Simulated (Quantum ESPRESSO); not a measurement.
**BAs: deformation potentials from strained cells**

Wanted: volume and shear deformation potentials of BAs, with elastic constants from the same runs.

Program: Quantum ESPRESSO 7.5. Level of theory: DFT LDA, scalar-relativistic, plane waves, PseudoDojo norm-conserving pseudopotentials. Results are calculated unless marked as measured.

### 1. Starting point

The structure is cubic, space group F-43m (No. 216). The conventional cell has a = 4.777 Å, b = 4.777 Å, c = 4.777 Å, α = 90.00°, β = 90.00°, γ = 90.00°. B has 4 As at 2.07 Å nearest. Nearest to As lie 4 B at 2.07 Å. Farther neighbours are not listed.

### 2. Ground state

The self-consistent density of the unstrained cell, on which its band runs build.

scf.in reads:

```
 &control
    calculation='scf',
    prefix='x',
    outdir='./tmp',
    pseudo_dir='./pseudo',
    tprnfor=.true.,
    tstress=.true.,
 /
 &system
    ibrav=0,
    nat=2,
    ntyp=2,
    ecutwfc=80.0,
    occupations='fixed',
    nbnd=11,
 /
 &electrons
    conv_thr=1.0d-12,
    mixing_beta=0.7,
    electron_maxstep=100,
 /
ATOMIC_SPECIES
 B      10.8100  B.upf
 As     74.9216  As.upf
CELL_PARAMETERS angstrom
     0.000000000    2.388500000    2.388500000
     2.388500000    0.000000000    2.388500000
     2.388500000    2.388500000    0.000000000
ATOMIC_POSITIONS crystal
 B      0.000000000   0.000000000   0.000000000
 As     0.750000000   0.750000000   0.750000000
K_POINTS automatic
 10 10 10 0 0 0
```

Launch:

```sh
> OMP_NUM_THREADS=1 mpirun -n 8 pw.x -nk 8 -in scf.in > scf.out
```

Output:

```text
Program PWSCF v.7.5

     This program is part of the open-source Quantum ESPRESSO suite
     for quantum simulation of materials; please cite
         "P. Giannozzi et al., J. Phys.:Condens. Matter 21 395502 (2009);
         "P. Giannozzi et al., J. Phys.:Condens. Matter 29 465901 (2017);
         "P. Giannozzi et al., J. Chem. Phys. 152 154105 (2020);
     in publications or presentations arising from this work. More details at

     Message from routine setup:
[...]
Total force =     0.000000     Total SCF correction =     0.000000

     Computing stress (Cartesian axis) and pressure

          total   stress  (Ry/bohr**3)                   (kbar)     P=      -41.77
  -0.00028392   0.00000000   0.00000000          -41.77        0.00        0.00
   0.00000000  -0.00028392   0.00000000            0.00      -41.77        0.00
   0.00000000   0.00000000  -0.00028392            0.00        0.00      -41.77

     Writing all to output data dir ./tmp/x.save/ :
     XML data file, charge density, pseudopotentials, collected wavefunctions

   JOB DONE.
[key lines of the parts left out:]
!    total energy              =    -217.87013251 Ry
convergence has been achieved in  11 iterations
```

Wall time 4.4 s (8 MPI ranks of Arm Neoverse V1, shared host); peak memory 0.08 GiB; 35 s of CPU time.

This step gave:

* free energy: -2964.2742 eV
* energy per atom: -1482.1371 eV
* volume per atom: 13.63 Å³
* pressure: -4.177 GPa
* gap on the ground-state mesh: 1.140 eV

At this level the gap is 1.14 eV on the k-mesh of the self-consistent run, which can miss the band edges.

### 3. Effective masses

The curvature is taken from levels at small steps around each extremum, in 13 directions and at two step lengths.

bands.in reads:

```
 &control
  verbosity = 'high'
    calculation='bands',
    prefix='x',
    outdir='./tmp',
    pseudo_dir='./pseudo',
 /
 &system
  nbnd = 17
    ibrav=0,
    nat=2,
    ntyp=2,
    ecutwfc=80.0,
    occupations='fixed',
 /
 &electrons
  diago_full_acc = .true.
  diago_thr_init = 1.0d-9
    conv_thr=1.0d-12,
    mixing_beta=0.7,
    electron_maxstep=100,
 /
ATOMIC_SPECIES
 B      10.8100  B.upf
 As     74.9216  As.upf
CELL_PARAMETERS angstrom
     0.000000000    2.388500000    2.388500000
     2.388500000    0.000000000    2.388500000
     2.388500000    2.388500000    0.000000000
ATOMIC_POSITIONS crystal
 B      0.000000000   0.000000000   0.000000000
 As     0.750000000   0.750000000   0.750000000
K_POINTS crystal
 106
   0.000000000  0.400200968  0.400200968 1
   0.000000000  0.415406631  0.415406631 1
   0.015205663  0.400200968  0.415406631 1
   0.015205663  0.415406631  0.400200968 1
   0.010752028  0.410952995  0.421705023 1
  -0.010752028  0.410952995  0.400200968 1
   0.010752028  0.421705023  0.410952995 1
  -0.010752028  0.400200968  0.410952995 1
      [... 98 more points cut here ...]
```

Launch:

```sh
> OMP_NUM_THREADS=1 mpirun -n 8 pw.x -nk 8 -in bands.in > bands.out
```

Output:

```text
[banner, memory and clock lines left out]
Program PWSCF v.7.5

     Atomic positions and unit cell read from directory:
     ./tmp/x.save/

     Message from routine setup:
     using ibrav=0 with symmetry is DISCOURAGED, use correct ibrav instead

     G-vector sticks info

     bravais-lattice index     =            0
     lattice parameter (alat)  =       6.3832  a.u.
     unit-cell volume          =     183.9087 (a.u.)^3
     number of atoms/cell      =            2
     number of atomic types    =            2
     number of electrons       =        18.00
[...]
k = 0.5875-0.0000 0.0000 (  2229 PWs)   bands (ev):

   -24.9038 -24.8845 -24.8845 -24.8829 -24.8719  -0.9137   3.5329   7.1535
[...]
29.9192

          k = 0.5660 0.0215 0.0000 (  2227 PWs)   bands (ev):

[...]
30.1637

          k = 0.5660-0.0000 0.0215 (  2227 PWs)   bands (ev):

[...]
30.1637

     [... levels at further points cut ...]
          k = 0.0093-0.0093-0.0093 (  2229 PWs)   bands (ev):

   -24.8991 -24.8991 -24.8991 -24.8774 -24.8774  -4.3293  11.0277  11.0538
    11.0538  14.3324  14.3324  14.3335  15.7266  20.4517  24.2604  24.2604
    25.4213

     XML data file, pseudopotentials, collected wavefunctions
```

Wall time 7.4 s (8 MPI ranks); peak memory 0.09 GiB; 58 s of CPU time.

This step gave:

```yaml
gap: 1.140 eV
least_direct_gap_at_the_extrema: 3.265 eV
```

Principal masses from central differences at 0.008 and 0.03 1/Å; none where several bands meet, where no mass tensor could be fitted or where the gap at the point is too small for a parabola; 0.04 and 0.08 1/Å away from Γ, extrapolated to zero step, since the plane-wave count jumps with k. Band extrema:

```csv
band,point,k1,k2,k3,valleys in the zone,degeneracy,E - E_VBM (eV),direct gap there (eV),m1 (m_e),m2 (m_e),m3 (m_e),DOS mass of one valley (m_e),conductivity mass (m_e),non-parabolicity (1/eV)
conduction,Γ-X 0.80,0,0.4002,0.4002,6,1,1.14,4.984,0.214,0.214,1.12,0.372,0.293,-
valence,Γ,0,0,0,1,3,0,3.265,-,-,-,-,-,-
```

The refined gap is 1.140 eV, within a few meV of the value on the ground-state mesh. The valence top is threefold here, which spin–orbit coupling would split.

### 4. Ground state of the strained cell: uniform, +1 %

Uniform scaling of the cell gives the volume potentials and the stiffness against it.

The cell differs from the one that the last finished run ended in (a 3.378 → 3.412 Å, b 3.378 → 3.412 Å, c 3.378 → 3.412 Å).

Changes to scf.in since step 2:

```diff
@@ -17,3 +17,3 @@
  &electrons
-    conv_thr=1.0d-12,
+    conv_thr=1.0d-10,
     mixing_beta=0.7,
@@ -25,5 +25,5 @@
 CELL_PARAMETERS angstrom
-     0.000000000    2.388500000    2.388500000
-     2.388500000    0.000000000    2.388500000
-     2.388500000    2.388500000    0.000000000
+     0.000000000    2.412385000    2.412385000
+     2.412385000    0.000000000    2.412385000
+     2.412385000    2.412385000    0.000000000
 ATOMIC_POSITIONS crystal
@@ -32,2 +32,2 @@
 K_POINTS automatic
- 10 10 10 0 0 0
+ 8 8 8 0 0 0
```

Launch:

```sh
> OMP_NUM_THREADS=1 mpirun -n 8 pw.x -nk 8 -in scf.in > scf.out
```

Output:

```text
[banner, memory and clock lines left out]
Program PWSCF v.7.5

     Message from routine setup:
     using ibrav=0 with symmetry is DISCOURAGED, use correct ibrav instead

     G-vector sticks info

     bravais-lattice index     =            0
     lattice parameter (alat)  =       6.4470  a.u.
     unit-cell volume          =     189.4813 (a.u.)^3
     number of atoms/cell      =            2
     number of atomic types    =            2
     number of electrons       =        18.00
[...]
atom    2 type  2   force =    -0.00000000   -0.00000000    0.00000000

     Total force =     0.000000     Total SCF correction =     0.000000

     Computing stress (Cartesian axis) and pressure

          total   stress  (Ry/bohr**3)                   (kbar)     P=      -78.24
  -0.00053188   0.00000000   0.00000000          -78.24        0.00        0.00
   0.00000000  -0.00053188  -0.00000000            0.00      -78.24       -0.00
   0.00000000  -0.00000000  -0.00053188            0.00       -0.00      -78.24

     XML data file, charge density, pseudopotentials, collected wavefunctions
[key lines of the parts left out:]
!    total energy              =    -217.86777478 Ry
convergence has been achieved in   9 iterations
```

Run time: 2.9 s. Hardware: 8 MPI ranks; peak memory 0.22 GiB.

The run ends at a pressure of -7.82 GPa.

### 5. Strained cell: uniform, +1 %

The levels at the band extrema in this cell.

bands.in reads:

```
 &control
  verbosity = 'high'
    calculation='bands',
    prefix='x',
    outdir='./tmp',
    pseudo_dir='./pseudo',
 /
 &system
  nbnd = 17
    ibrav=0,
    nat=2,
    ntyp=2,
    ecutwfc=80.0,
    occupations='fixed',
 /
 &electrons
  diago_full_acc = .true.
  diago_thr_init = 1.0d-9
    conv_thr=1.0d-10,
    mixing_beta=0.7,
    electron_maxstep=100,
 /
ATOMIC_SPECIES
 B      10.8100  B.upf
 As     74.9216  As.upf
CELL_PARAMETERS angstrom
     0.000000000    2.412385000    2.412385000
     2.412385000    0.000000000    2.412385000
     2.412385000    2.412385000    0.000000000
ATOMIC_POSITIONS crystal
 B      0.000000000   0.000000000   0.000000000
 As     0.750000000   0.750000000   0.750000000
K_POINTS crystal
 4
   0.000000000  0.400200968  0.400200968 1
   0.400200968  0.000000000  0.400200968 1
   0.400200968  0.400200968  0.000000000 1
   0.000000000  0.000000000  0.000000000 1
```

Launch:

```sh
> OMP_NUM_THREADS=1 mpirun -n 8 pw.x -nk 8 -in bands.in > bands.out
```

Output:

```text
[banner, memory and clock lines left out]
Program PWSCF v.7.5

     Atomic positions and unit cell read from directory:
     ./tmp/x.save/

     Message from routine setup:
     using ibrav=0 with symmetry is DISCOURAGED, use correct ibrav instead

     Message from routine divide_et_impera:
     suboptimal parallelization: some nodes have no k-points

     G-vector sticks info

     bravais-lattice index     =            0
     lattice parameter (alat)  =       6.4470  a.u.
     unit-cell volume          =     189.4813 (a.u.)^3
     number of atoms/cell      =            2
[...]
6.8593  11.7512  12.8148  20.6535  20.6535  22.4745  26.7568  27.5607
    29.4120

          k =-0.0000 0.5660 0.0000 (  2305 PWs)   bands (ev):

   -25.3317 -25.3150 -25.3150 -25.3132 -25.3037  -1.4256   3.4414   6.8593
[...]
29.4120

          k = 0.0000-0.0000 0.5660 (  2305 PWs)   bands (ev):

[...]
29.4120

          k = 0.0000 0.0000 0.0000 (  2277 PWs)   bands (ev):

   -25.3276 -25.3276 -25.3276 -25.3085 -25.3085  -4.5394  10.5867  10.5867
    10.5867  13.8127  13.8127  13.8127  14.8609  19.8176  23.7083  23.7083
    24.8366

     XML data file, pseudopotentials, collected wavefunctions
```

Run time: 1.2 s. Hardware: 8 MPI ranks; peak memory 0.22 GiB.

From the highest filled level of the list; bands 1 to 9 are filled. Levels at the listed points:

```csv
k1,k2,k3,band 7 (eV),band 8 (eV),band 9 (eV),band 10 (eV),band 11 (eV),band 12 (eV)
0,0.4002,0.4002,-7.145,-3.727,-3.727,1.164,2.228,10.07
0.4002,0,0.4002,-7.145,-3.727,-3.727,1.164,2.228,10.07
0.4002,0.4002,0,-7.145,-3.727,-3.727,1.164,2.228,10.07
0,0,0,0,0,0,3.226,3.226,3.226
```

### 6. Ground state of the strained cell: uniform, -1 %

The same strain reversed: the difference of the two runs gives the linear term.

The cell differs from the one that the last finished run ended in (a 3.412 → 3.344 Å, b 3.412 → 3.344 Å, c 3.412 → 3.344 Å).

Changes to scf.in since step 4:

```diff
@@ -25,5 +25,5 @@
 CELL_PARAMETERS angstrom
-     0.000000000    2.412385000    2.412385000
-     2.412385000    0.000000000    2.412385000
-     2.412385000    2.412385000    0.000000000
+     0.000000000    2.364615000    2.364615000
+     2.364615000    0.000000000    2.364615000
+     2.364615000    2.364615000    0.000000000
 ATOMIC_POSITIONS crystal
```

Launch:

```sh
> OMP_NUM_THREADS=1 mpirun -n 8 pw.x -nk 8 -in scf.in > scf.out
```

Output:

```text
[banner, memory and clock lines left out]
Program PWSCF v.7.5

     Message from routine setup:
     using ibrav=0 with symmetry is DISCOURAGED, use correct ibrav instead

     G-vector sticks info

     bravais-lattice index     =            0
     lattice parameter (alat)  =       6.3194  a.u.
     unit-cell volume          =     178.4465 (a.u.)^3
     number of atoms/cell      =            2
     number of atomic types    =            2
     number of electrons       =        18.00
[...]
atom    2 type  2   force =     0.00000000    0.00000000   -0.00000000

     Total force =     0.000000     Total SCF correction =     0.000000

     Computing stress (Cartesian axis) and pressure

          total   stress  (Ry/bohr**3)                   (kbar)     P=        0.09
   0.00000063   0.00000000   0.00000000            0.09        0.00        0.00
   0.00000000   0.00000063   0.00000000            0.00        0.09        0.00
   0.00000000   0.00000000   0.00000063            0.00        0.00        0.09

     XML data file, charge density, pseudopotentials, collected wavefunctions
[key lines of the parts left out:]
!    total energy              =    -217.87067307 Ry
convergence has been achieved in   9 iterations
```

Elapsed: 2.6 s, on 8 MPI ranks; peak memory 0.22 GiB.

The run ends at a pressure of 0.01 GPa.

### 7. Strained cell: uniform, -1 %

Changes to bands.in since step 5:

```diff
@@ -26,5 +26,5 @@
 CELL_PARAMETERS angstrom
-     0.000000000    2.412385000    2.412385000
-     2.412385000    0.000000000    2.412385000
-     2.412385000    2.412385000    0.000000000
+     0.000000000    2.364615000    2.364615000
+     2.364615000    0.000000000    2.364615000
+     2.364615000    2.364615000    0.000000000
 ATOMIC_POSITIONS crystal
```

Launch:

```sh
> OMP_NUM_THREADS=1 mpirun -n 8 pw.x -nk 8 -in bands.in > bands.out
```

Output:

```text
[banner, memory and clock lines left out]
Program PWSCF v.7.5

     Atomic positions and unit cell read from directory:
     ./tmp/x.save/

     Message from routine setup:
     using ibrav=0 with symmetry is DISCOURAGED, use correct ibrav instead

     Message from routine divide_et_impera:
     suboptimal parallelization: some nodes have no k-points

     G-vector sticks info

     bravais-lattice index     =            0
     lattice parameter (alat)  =       6.3194  a.u.
     unit-cell volume          =     178.4465 (a.u.)^3
     number of atoms/cell      =            2
[...]
7.5889  12.6664  13.7457  22.1225  22.1225  23.9955  28.6099  28.9482
    31.0122

          k =-0.0000 0.5660 0.0000 (  2148 PWs)   bands (ev):

   -24.4604 -24.4392 -24.4392 -24.4367 -24.4245  -0.7915   4.1900   7.5889
[...]
31.0122

          k = 0.0000-0.0000 0.5660 (  2148 PWs)   bands (ev):

[...]
31.0122

          k = 0.0000 0.0000 0.0000 (  2109 PWs)   bands (ev):

   -24.4552 -24.4552 -24.4552 -24.4305 -24.4305  -4.1160  11.5526  11.5526
    11.5526  14.8566  14.8566  14.8566  16.5907  21.0864  24.9444  24.9444
    26.0531

     XML data file, pseudopotentials, collected wavefunctions
```

Wall time 1.2 s (8 MPI ranks); peak memory 0.22 GiB.

From the highest filled level of the list; bands 1 to 9 are filled. Levels at the listed points:

```csv
k1,k2,k3,band 7 (eV),band 8 (eV),band 9 (eV),band 10 (eV),band 11 (eV),band 12 (eV)
0,0.4002,0.4002,-7.362,-3.964,-3.964,1.114,2.193,10.57
0.4002,0,0.4002,-7.362,-3.964,-3.964,1.114,2.193,10.57
0.4002,0.4002,0,-7.362,-3.964,-3.964,1.114,2.193,10.57
0,0,0,0,0,0,3.304,3.304,3.304
```

### 8. Ground state of the strained cell: along z, +1 %

A stretch along z lowers the symmetry: it can split degenerate edges and shift valleys on the z axis against those on x and y.

The cell differs from the one that the last finished run ended in (a 3.344 → 3.395 Å, b 3.344 → 3.395 Å, c 3.344 → 3.378 Å, γ 60.0 → 59.7°).

Changes to scf.in since step 6:

```diff
@@ -25,5 +25,5 @@
 CELL_PARAMETERS angstrom
-     0.000000000    2.364615000    2.364615000
-     2.364615000    0.000000000    2.364615000
-     2.364615000    2.364615000    0.000000000
+     0.000000000    2.388500000    2.412385000
+     2.388500000    0.000000000    2.412385000
+     2.388500000    2.388500000    0.000000000
 ATOMIC_POSITIONS crystal
```

Launch:

```sh
> OMP_NUM_THREADS=1 mpirun -n 8 pw.x -nk 8 -in scf.in > scf.out
```

Output:

```text
[banner, memory and clock lines left out]
Program PWSCF v.7.5

     Message from routine setup:
     using ibrav=0 with symmetry is DISCOURAGED, use correct ibrav instead

     G-vector sticks info

     bravais-lattice index     =            0
     lattice parameter (alat)  =       6.4152  a.u.
     unit-cell volume          =     185.7478 (a.u.)^3
     number of atoms/cell      =            2
     number of atomic types    =            2
     number of electrons       =        18.00
[...]
atom    2 type  2   force =    -0.00000000    0.00000000    0.00000000

     Total force =     0.000000     Total SCF correction =     0.000000

     Computing stress (Cartesian axis) and pressure

          total   stress  (Ry/bohr**3)                   (kbar)     P=      -54.47
  -0.00032293  -0.00000000  -0.00000000          -47.51       -0.00       -0.00
   0.00000000  -0.00032293  -0.00000000            0.00      -47.51       -0.00
  -0.00000000  -0.00000000  -0.00046495           -0.00       -0.00      -68.40

     XML data file, charge density, pseudopotentials, collected wavefunctions
[key lines of the parts left out:]
!    total energy              =    -217.86931367 Ry
convergence has been achieved in   9 iterations
```

Run time: 4.8 s. Hardware: 8 MPI ranks; peak memory 0.22 GiB; 38 s of CPU time.

The run ends at a pressure of -5.45 GPa.

### 9. Strained cell: along z, +1 %

Changes to bands.in since step 7:

```diff
@@ -26,5 +26,5 @@
 CELL_PARAMETERS angstrom
-     0.000000000    2.364615000    2.364615000
-     2.364615000    0.000000000    2.364615000
-     2.364615000    2.364615000    0.000000000
+     0.000000000    2.388500000    2.412385000
+     2.388500000    0.000000000    2.412385000
+     2.388500000    2.388500000    0.000000000
 ATOMIC_POSITIONS crystal
```

Launch:

```sh
> OMP_NUM_THREADS=1 mpirun -n 8 pw.x -nk 8 -in bands.in > bands.out
```

Output:

```text
[banner, memory and clock lines left out]
Program PWSCF v.7.5

     Atomic positions and unit cell read from directory:
     ./tmp/x.save/

     Message from routine setup:
     using ibrav=0 with symmetry is DISCOURAGED, use correct ibrav instead

     Message from routine divide_et_impera:
     suboptimal parallelization: some nodes have no k-points

     G-vector sticks info

     bravais-lattice index     =            0
     lattice parameter (alat)  =       6.4152  a.u.
     unit-cell volume          =     185.7478 (a.u.)^3
     number of atoms/cell      =            2
[...]
7.0770  12.0072  13.0909  21.0241  21.2411  22.9979  27.3572  27.9893
    29.7954

          k = 0.0000 0.5688 0.0000 (  2247 PWs)   bands (ev):

   -25.0466 -25.0288 -25.0284 -25.0266 -25.0162  -1.1980   3.7162   7.0580
[...]
29.7954

          k =-0.0000 0.0000 0.5632 (  2245 PWs)   bands (ev):

[...]
29.9517

          k = 0.0000 0.0000 0.0000 (  2229 PWs)   bands (ev):

   -25.0427 -25.0420 -25.0420 -25.0216 -25.0214  -4.4013  10.8369  10.9337
    10.9337  14.1322  14.1322  14.1958  15.4244  20.2312  23.9645  24.2527
    25.0221

     XML data file, pseudopotentials, collected wavefunctions
```

It took 1.2 s on 8 MPI ranks; peak memory 0.22 GiB; 9.3 s of CPU time.

From the highest filled level of the list; bands 1 to 9 are filled. Levels at the listed points:

```csv
k1,k2,k3,band 7 (eV),band 8 (eV),band 9 (eV),band 10 (eV),band 11 (eV),band 12 (eV)
0,0.4002,0.4002,-7.218,-3.876,-3.857,1.073,2.157,10.09
0.4002,0,0.4002,-7.218,-3.876,-3.857,1.073,2.157,10.09
0.4002,0.4002,0,-7.311,-3.777,-3.777,1.202,2.244,10.2
0,0,0,-0.0968,0,0,3.199,3.199,3.262
```

(Part 1 of 2 ends here.)

[Launcher and loader lines and one remark on files are left out of these logs.]

[Logs are printed without paths, hosts, clocks, repeated set-up lines and the standing remarks that a program may print on its own settings, such as how far it seeks lower states.]

[Hosts, paths, dates, database ids (printed as entryN), source tags and the programs' standing remarks are cut or masked in the printed files.]
